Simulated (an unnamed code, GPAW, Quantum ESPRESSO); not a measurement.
# Monolayer T-TiS2: surface electronic structure, part 6 of 7

Aim: the bands that angle-resolved photoemission would see on monolayer T-TiS2, and the vacuum level.

unnamed code, Quantum ESPRESSO 7.5 and GPAW 26.7.0; DFT, PBEsol, plane-wave PAW, default files, scalar-relativistic (the session's first sound run).

So far, gap on the k-mesh (eV): step 3 (relaxation, PBEsol) 0.0578; step 4 (layer-resolved bands, DOS and potential, PBEsol) 0.0696; step 5 (Quantum ESPRESSO: self-consistent run) 0.0708.

## 9. The same cell in GPAW

This step: DFT, PBEsol, PAW datasets of GPAW, plane waves, scalar-relativistic (GPAW 26.7.0).

GPAW, with its own PAW datasets and plane waves, is a further check on the main run's cell.

Input file run.py:

```python
import json
import numpy as np
from ase import Atoms
from ase.parallel import paropen
from gpaw import GPAW, PW, FermiDirac, Mixer, MixerDif, setup_paths

setup_paths.insert(0, '.')
atoms = Atoms(['S', 'Ti', 'S'],
              cell=[[3.412, 0.0, 0.0], [-1.706, 2.954879, 0.0], [0.0, 0.0, 17.8475]],
              scaled_positions=[[0.333333, 0.666667, 0.577936], [0.0, -0.0, 0.5], [0.666667, 0.333333, 0.422064]],
              pbc=(True, True, True))
params = dict(mode=PW(420),
              xc='PBEsol',
              kpts={'size': (12, 12, 1), 'gamma': True},
              occupations=FermiDirac(0.02),
              nbands=-8,
              maxiter=200,
              txt='gs.txt',
              mixer=Mixer(0.05, 8, 80))
atoms.calc = calc = GPAW(**params)
atoms.get_potential_energy()
ef = calc.get_fermi_level()
nk, ns = len(calc.get_ibz_k_points()), calc.get_number_of_spins()
out = dict(free=atoms.get_potential_energy(force_consistent=True), ef=ef, nel=calc.get_number_of_electrons(), cell=atoms.cell[:], frac=atoms.get_scaled_positions(wrap=False),
           eig=[[calc.get_eigenvalues(k, s) for k in range(nk)] for s in range(ns)], forces=atoms.get_forces(apply_constraint=False))
out['v'] = calc.get_electrostatic_potential().mean(axis=(0, 1))
out['site_potential'] = calc.get_atomic_electrostatic_potentials()
dos = calc.dos(shift_fermi_level=False)
e = ef + np.arange(-30, 12, 0.05)
out['e'], out['dos'] = e - ef, dos.raw_dos(e, width=0.12)
kpts = [[0.333333, 0.333333, 0.0], [0.316667, 0.316667, 0.0], [0.3, 0.3, 0.0], [0.283333, 0.283333, 0.0], ..., [0.35, 0.3, 0.0]]  # list cut here
bands = calc.fixed_density(kpts=kpts, symmetry='off', txt='bands.txt', convergence={'bands': -2})
out['band_e'] = [[bands.get_eigenvalues(k, s) for k in range(len(kpts))] for s in range(ns)]
bands.write('bands.gpw', mode='all')
with paropen('out.json', 'w') as f:
    json.dump(out, f, default=lambda a: a.tolist())
```

Run with:

```bash
$ gpaw-setup -f PBEsol S > setup.log
$ gpaw-setup -f PBEsol Ti > setup.log
$ OMP_NUM_THREADS=1 mpirun -n 4 gpaw python run.py > run.log
```

Numbers of over 12 decimals in the logs are rounded to 6 here.

What it wrote:

```text
__  _  _
 | _ |_)|_||  |
 |__||  | ||/\| - 26.7.0

units:  Angstrom and eV
cores:  4
OpenMP: True

Versions:

Paths:

Git-hashes:

OMP_NUM_THREADS: 1

Environment variables:
  GPAW_CPUPY:          False
  GPAW_DEBUG:          False
  GPAW_MPI_BACKEND:    cgpaw
  GPAW_MPI_OPTIONS:    None
  GPAW_NO_C_EXTENSION: False
  GPAW_NO_GPU_MPI:     False
  GPAW_TRACE:          False
  GPAW_USE_GPUS:       False

Input parameters:
  mode=PW(ecut=420.0),
  kpts=MonkhorstPack(size=(12, 12, 1), gamma=True),
  maxiter=200,
  mixer=Pulay(name='pulay', nmaxold=8, beta=0.05, weight=80, sigma=0.015, g_ss=None),
  nbands=-8,
  occupations=Occupations(name='fermi-dirac', width=0.02, fixmagmom=False),
  xc=XC(name='PBEsol')

Diagonalizing LCAO Hamiltonian
Converting LCAO to pw mode

         S

       Ti
            S

Atoms  # Å, Bohr magnetons
|   | symbol |         x |        y |         z |    initial magnetic moments |
|---|--------|-----------|----------|-----------|-----------------------------|
| 0 |      S | -0.000002 | 1.969920 | 10.314713 | ( 0.0000,  0.0000,  0.0000) |
| 1 |     Ti |  0.000000 | 0.000000 |  8.923750 | ( 0.0000,  0.0000,  0.0000) |
| 2 |      S |  1.706002 | 0.984959 |  7.532787 | ( 0.0000,  0.0000,  0.0000) |

Unit cell  # Å
| periodic |         x |        y |         z |   lengths |     angles |
|----------|-----------|----------|-----------|-----------|------------|
|      yes |  3.412000 | 0.000000 |  0.000000 |  3.412000 |  90.000000 |
|      yes | -1.706000 | 2.954879 |  0.000000 |  3.412000 |  90.000000 |
|      yes |  0.000000 | 0.000000 | 17.847500 | 17.847500 | 119.999997 |

Number of symmetries: 2
Symmetry operations  # r_c * U_cc + t_c -> r_c
|   | kind |            matrix            |
|---|------|------------------------------|
| 0 |  E   |  1, 0, 0,  0, 1, 0,  0, 0, 1 |
| 1 |  i   | -1, 0, 0,  0,-1, 0,  0, 0,-1 |

BZ-sampling:
  Number of BZ points: 144
  Number of IBZ points: 74

  Monkhorst-Pack size: [12, 12, 1]
  Monkhorst-Pack shift: [0.041667, 0.041667, 0.0]

K-points  # in reciprocal-cell coordinates
|     |                                coordinates |     weight |
|-----|--------------------------------------------|------------|
|   0 | ( -0.00000000,  -0.00000000,   0.00000000) | 0.00694444 |
|   1 | ( -0.00000000,   0.08333333,   0.00000000) | 0.01388889 |
|   2 | ( -0.00000000,   0.16666667,   0.00000000) | 0.01388889 |
|   3 | ( -0.00000000,   0.25000000,   0.00000000) | 0.01388889 |
|   4 | ( -0.00000000,   0.33333333,   0.00000000) | 0.01388889 |
|   5 | ( -0.00000000,   0.41666667,   0.00000000) | 0.01388889 |
|   6 | ( -0.00000000,   0.50000000,   0.00000000) | 0.00694444 |
|   7 | (  0.08333333,  -0.41666667,   0.00000000) | 0.01388889 |
|   8 | (  0.08333333,  -0.33333333,   0.00000000) | 0.01388889 |
|   9 | (  0.08333333,  -0.25000000,   0.00000000) | 0.01388889 |
| ... |                                            |            |
|  73 | (  0.50000000,   0.50000000,   0.00000000) | 0.00694444 |

Plane wave coefficients: 3551
Cutoff: 420.0 eV

Spin-components: 1 (collinear spins)
Bands:           20
Projectors:      16
Spin-degeneracy: 2
Datatype:        complex128

  Storage: CPU
  Wave functions: 84_087_680 bytes (21_021_920 per core)
  Projectors: 96_700_832 bytes (24_175_208 per core)

Parallelization:
  kpt:    4
  domain: 1
  band:   1

Density:
  Valence electrons: 24.0
  Components: 1
  Grid points: [18 18 90]
  Charge: 0.0  # |e|

Potential:
  Grid points: [18 18 90]

species:
  S:
    name:    Sulfur
    Z:       16.0
    valence: 6
    core:    10
    charge:  0.0  # [|e|]
    compensation charges:
      type: gauss
      rc: 0.24  # [Å]
      lmax: 2
    cutoffs:
      filter: 1.77  # [Å]
      core: 1.66  # [Å]
    projectors
    | kind |    occ | energy [eV] | rcut [Å] |
    |------|--------|-------------|----------|
    |   3s |  2.000 |     -17.192 |    0.974 |
    |   3p |  4.000 |      -6.978 |    0.979 |
    |    s |        |      10.020 |    0.974 |
    |    p |        |      20.234 |    0.979 |
    |    d |        |       0.000 |    0.900 |

    Using partial waves for S as LCAO basis

  Ti:
    name:    Titanium
    Z:       22.0
    valence: 12
    core:    10
    charge:  0.0  # [|e|]
    compensation charges:
      type: gauss
      rc: 0.38  # [Å]
      lmax: 2
    cutoffs:
      filter: 2.23  # [Å]
      core: 1.02  # [Å]
    projectors
    | kind |    occ | energy [eV] | rcut [Å] |
    |------|--------|-------------|----------|
    |   3s |  2.000 |     -62.441 |    1.270 |
    |   4s |  2.000 |      -4.477 |    1.270 |
    |   3p |  6.000 |     -38.776 |    1.058 |
    |   4p |  0.000 |      -1.449 |    1.058 |
    |   3d |  2.000 |      -4.275 |    1.058 |
    |    d |        |      22.937 |    1.058 |

    Using partial waves for Ti as LCAO basis

Reference energy: -44878.146307  # eV

eigensolver:
  PPCG
  Converge bands: occupied
  niter=2

density mixing:
  Pulay-Mixer
  Linear mixing parameters: 0.05
  Old densities: 8
  Fourier metric: weight=80, sigma=0.015

occupation numbers:
  Fermi-Dirac:
    width: 0.0200  # eV

poisson solver:
  ecut: 3360.0  # eV

xc functional:
  name: PBEsol with 2 nearest neighbor stencil

convergence criteria:
- Maximum [total energy] change in last 3 cyles: 0.0005 eV / valence electron
- Maximum integral of absolute [dens]ity change: 0.0001 electrons / valence electron
- Maximum integral of absolute [eigenst]ate change: 4e-08 eV^2 / valence electron
maximum number of iterations: 200

SCF iterations
|iter     |      energy | eigst |  dens |
|---------|-------------|-------|-------|
|iter:   1|  -20.615832 | +0.12 |       |
|iter:   2|  -20.379694 | -1.63 | -1.04 |
|iter:   3|  -19.901268 | -1.58 | -1.11 |
|iter:   4|  -19.876819 | -2.59 | -1.36 |
|iter:   5|  -19.801923 | -1.72 | -1.39 |
|iter:   6|  -19.957898 | -1.88 | -1.63 |
|iter:   7|  -19.798729 | -2.26 | -1.40 |
|iter:   8|  -19.789382 | -3.07 | -2.02 |
|iter:   9|  -19.788668c| -3.75 | -2.49 |
|iter:  10|  -19.788572c| -5.06 | -2.82 |
|iter:  11|  -19.788561c| -5.97 | -2.96 |
|iter:  12|  -19.788479c| -4.98 | -2.97 |
|iter:  13|  -19.788475c| -6.27 | -4.02c|
|iter:  14|  -19.788480c| -6.83 | -4.27c|
|iter:  15|  -19.788475c| -7.17 | -3.99 |
|iter:  16|  -19.788474c| -7.63c| -4.89c|

Converged in 16 steps
Energy contributions relative to reference atoms: (reference = -44878.146307)

Energy contributions:
  Kinetic:          18.838545
  Coulomb:         -21.524355
  Zero:              0.171135
  External:          0.000000
  Xc:              -17.273480
  Entropy:          -0.000640
  Spinorbit:         0.000000
  ----------------------------
  Free energy:     -19.788794
  Extrapolated:    -19.788474

dipole moment: (-5.474433, -9.481998, 0.000004)  # |e|*Ang

Fermi level: -2.070
Eigenvalues  # (at kpt = [-0.000, -0.000, 0.000])
| band index |      eig [eV] | occ [0-2] |
|------------|---------------|-----------|
|          0 |       -59.533 |     2.000 |
|        ... |               |           |
|          4 |       -15.709 |     2.000 |
|          5 |       -14.384 |     2.000 |
|          6 |        -6.743 |     2.000 |
|          7 |        -4.997 |     2.000 |
|          8 |        -4.997 |     2.000 |
|          9 |        -3.464 |     2.000 |
|         10 |        -2.100 |     1.639 |
|         11 |        -2.100 |     1.639 |
|         12 |        -1.706 |     0.000 |
|         13 |        -1.706 |     0.000 |
|         14 |        -0.966 |     0.000 |
|         15 |         1.655 |     0.000 |
|         16 |         1.655 |     0.000 |
|         17 |         3.157 |     0.000 |
|         18 |         3.479 |     0.000 |
|         19 |         4.179 |     0.000 |

Gap: 0.075 eV
Transition (v -> c):
  (s=0, k=0, n=11, [-0.00, -0.00, 0.00]) -> (s=0, k=6, n=12, [-0.00, 0.50, 0.00])
Direct/indirect transitions are different
Direct gap: 0.394 eV
Transition at: (s=0, k=0, n=11, [-0.00, -0.00, 0.00])

Forces  # eV/Ang
|        x |        y |        z |
|----------|----------|----------|
|  0.00001 |  0.00002 |  0.11670 |  # S    0
|  0.00000 |  0.00000 |  0.00000 |  # Ti   1
| -0.00001 | -0.00002 | -0.11670 |  # S    2

```

This step gave:

```yaml
free_energy: -19.79 eV
fermi_energy: -2.070 eV
gap_on_the_k_mesh: 0.07547 eV
upper_vacuum_level_less_the_lowest_empty_level_kohn_sham_affinity: 5.722 eV
```

A(k,E), total over k along the path and E. Zero: valence-band maximum.

Ten even steps from '_' (0.02 eV⁻¹) to '@' (3.18 eV⁻¹), each cell a mean:
```
++==----::--++##**==::......::========--....____..::--====++
....::::----::......__________..::::....____________........
::::::::::----::....__________....::::------------::::::::::
##########++++++++==--::....--==********++++++++****########
++++++++++==++++++****++==++**++==::::......::::::::::====++
........::::----====**%%%%%%**====----::..........----::....
______________......::++@@**::....::::------------..________
____________......::++**--++++--::..............____________
________..::--==++%%##--::::**####**==::........____________
____..::----::--====----------==::--==**##++++====....______
::--==--::::======..............--......::==++++**##++==--::
@@%%**++++**++==::::..::::::..::--++--------------==**##%%@@
--==++%%%%++========++######**==--++++==++******######++==--
..::==--::==++----==--......::==--::==++--::........::==--..
##++----==****##++::..______..::==****++==--------------++##
####****++--::..::--------------::::::==--::::::::::::==**##
........____________..........__________::--::::::::----....
__________________________________________..::----::..______
____________________________________________________________
____________________________________________________________
____________________________________________________________
____________________________________________________________
```
Columns: k along the path (Å⁻¹) from 0 to 2.90; rows upwards: E (eV) from -7.67 to 3.27.

Peaks of A(k,E) at the labelled points: for each region the eleven nearest the zero at most, each over 6 % of that point's highest, and the highest may be left out; weight and spread sum the levels within three half widths or 0.3 eV, so near peaks share levels. Peaks of the spectral function, the first 40 of 54 rows:

| point | weight on | E (eV) | A (1/eV) | weight near the peak | rms spread of levels (eV) |
| --- | --- | --- | --- | --- | --- |
| K | total | -4.23 | 4.327 | 3 | 0.073 |
| K | total | -2.41 | 3.871 | 3 | 0.124 |
| K | total | 1.05 | 1.976 | 3 | 0.277 |
| K | total | 1.63 | 3.405 | 3 | 0.277 |
| K | total | 3.29 | 3.25 | 2 | 0 |
| K | top | -4.23 | 1.227 | 0.858 | 0.075 |
| K | top | -2.41 | 1.165 | 0.952 | 0.129 |
| K | top | 1.07 | 0.148 | 0.307 | 0.231 |
| K | top | 1.63 | 0.419 | 0.307 | 0.231 |
| K | top | 3.29 | 0.669 | 0.414 | 0 |
| K | middle | -4.25 | 0.881 | 0.588 | 0.064 |
| K | middle | -2.39 | 1.027 | 0.664 | 0.07 |
| K | middle | 1.05 | 1.259 | 1.895 | 0.279 |
| K | middle | 1.63 | 2.109 | 1.895 | 0.279 |
| K | middle | 3.29 | 1.404 | 0.858 | 0 |
| Γ | total | -4.65 | 1.652 | 1 | 0 |
| Γ | total | -2.89 | 3.261 | 2 | 0 |
| Γ | total | -1.37 | 1.773 | 1 | 0 |
| Γ | total | 0.01 | 3.965 | 4 | 0.197 |
| Γ | total | 0.37 | 4.007 | 4 | 0.197 |
| Γ | total | 1.13 | 1.948 | 1 | 0 |
| Γ | top | -4.65 | 0.434 | 0.265 | 0 |
| Γ | top | -2.89 | 0.615 | 0.373 | 0 |
| Γ | top | -1.37 | 0.498 | 0.287 | 0 |
| Γ | top | 0.01 | 1.211 | 0.846 | 0.142 |
| Γ | top | 1.13 | 0.418 | 0.225 | 0 |
| Γ | middle | -4.65 | 0.642 | 0.39 | 0 |
| Γ | middle | -2.89 | 1.292 | 0.798 | 0 |
| Γ | middle | -1.37 | 0.387 | 0.206 | 0 |
| Γ | middle | 0.39 | 2.165 | 1.448 | 0.118 |
| Γ | middle | 1.11 | 0.581 | 0.263 | 0 |
| M | total | -5.31 | 1.666 | 1 | 0 |
| M | total | -4.11 | 1.74 | 1 | 0 |
| M | total | -2.83 | 3.289 | 2 | 0.028 |
| M | total | -1.91 | 2.054 | 2 | 0.223 |
| M | total | -1.49 | 1.987 | 2 | 0.223 |
| M | total | 0.07 | 1.716 | 1 | 0 |
| M | total | 1.47 | 2.042 | 2 | 0.185 |
| M | total | 1.81 | 2.035 | 2 | 0.185 |
| M | top | -5.31 | 0.462 | 0.276 | 0 |

From the valence-band maximum. Table of planar mean, electrostatic potential by z:

| z (Å) | planar mean, electrostatic potential (eV) |
| --- | --- |
| 0.0 | 5.80 |
| 0.5 | 5.80 |
| 1.0 | 5.80 |
| 1.5 | 5.80 |
| 2.0 | 5.80 |
| 2.5 | 5.80 |
| 3.0 | 5.80 |
| 3.5 | 5.80 |
| 4.0 | 5.80 |
| 4.5 | 5.79 |
| 5.0 | 5.78 |
| 5.5 | 5.73 |
| 6.0 | 5.45 |
| 6.5 | 4.08 |
| 7.0 | -2.15 |
| 7.5 | -15.5 |
| 8.0 | -7.40 |
| 8.5 | -8.70 |
| 9.0 | -14.0 |
| 9.5 | -6.58 |
| 10.0 | -10.4 |
| 10.5 | -12.4 |
| 11.0 | 0.751 |
| 11.5 | 4.76 |
| 12.0 | 5.59 |
| 12.5 | 5.75 |
| 13.0 | 5.79 |
| 13.5 | 5.80 |
| 14.0 | 5.80 |
| 14.5 | 5.80 |
| 15.0 | 5.80 |
| 15.5 | 5.80 |
| 16.0 | 5.80 |
| 16.5 | 5.80 |
| 17.0 | 5.80 |
| 17.5 | 5.80 |

The DOS has structure finer than the step of the table below, so its rows give means over 0.5 eV, whole bins alone (the curve runs from -14.8 to 5.18 eV). Peaks (eV: height): -11.92: 7.02, -4.12: 5.90, -2.82: 8.85, -1.82: 4.37, 1.48: 7.15, 2.98: 4.03, 3.48: 4.03.

The DOS by E, zero at the valence-band maximum; means over each step:

E (eV), DOS (states/eV/cell) and a bar:
```
    -14.5       0.00 
    -14.0       0.00 
    -13.5       0.46 ###
    -13.0       0.75 ####
    -12.5       1.46 ########
    -12.0       5.12 ############################
    -11.5       0.20 #
    -11.0       0.00 
    -10.5       0.00 
    -10.0       0.00 
     -9.5       0.00 
     -9.0       0.00 
     -8.5       0.00 
     -8.0       0.00 
     -7.5       0.00 
     -7.0       0.00 
     -6.5       0.00 
     -6.0       0.00 
     -5.5       0.16 #
     -5.0       1.05 ######
     -4.5       2.25 ############
     -4.0       3.82 #####################
     -3.5       1.46 ########
     -3.0       4.84 ###########################
     -2.5       3.27 ##################
     -2.0       2.40 #############
     -1.5       2.49 ##############
     -1.0       1.85 ##########
     -0.5       0.35 ##
      0.0       0.51 ###
      0.5       2.40 #############
      1.0       1.90 ##########
      1.5       5.47 ##############################
      2.0       1.77 ##########
      2.5       0.07 
      3.0       2.75 ###############
      3.5       3.31 ##################
      4.0       1.85 ##########
      4.5       0.02
```

Levels are drawn here with a half width of 0.2 eV, so heights of A(k,E) don't compare between steps with other widths.

(Continued in part 7 of 7.)

[Logs are printed without paths, hosts, clocks, repeated set-up lines and the standing remarks that a program may print on its own settings, such as how far it seeks lower states.]

[Hosts, paths, dates, database ids (printed as entryN), source tags and the programs' standing remarks are cut or masked in the printed files.]

[Maps of the electrostatic potential energy from the unnamed code leave out the sawtooth potential of an applied field or a dipole correction, so their vacuum need not be flat; work functions include it.]
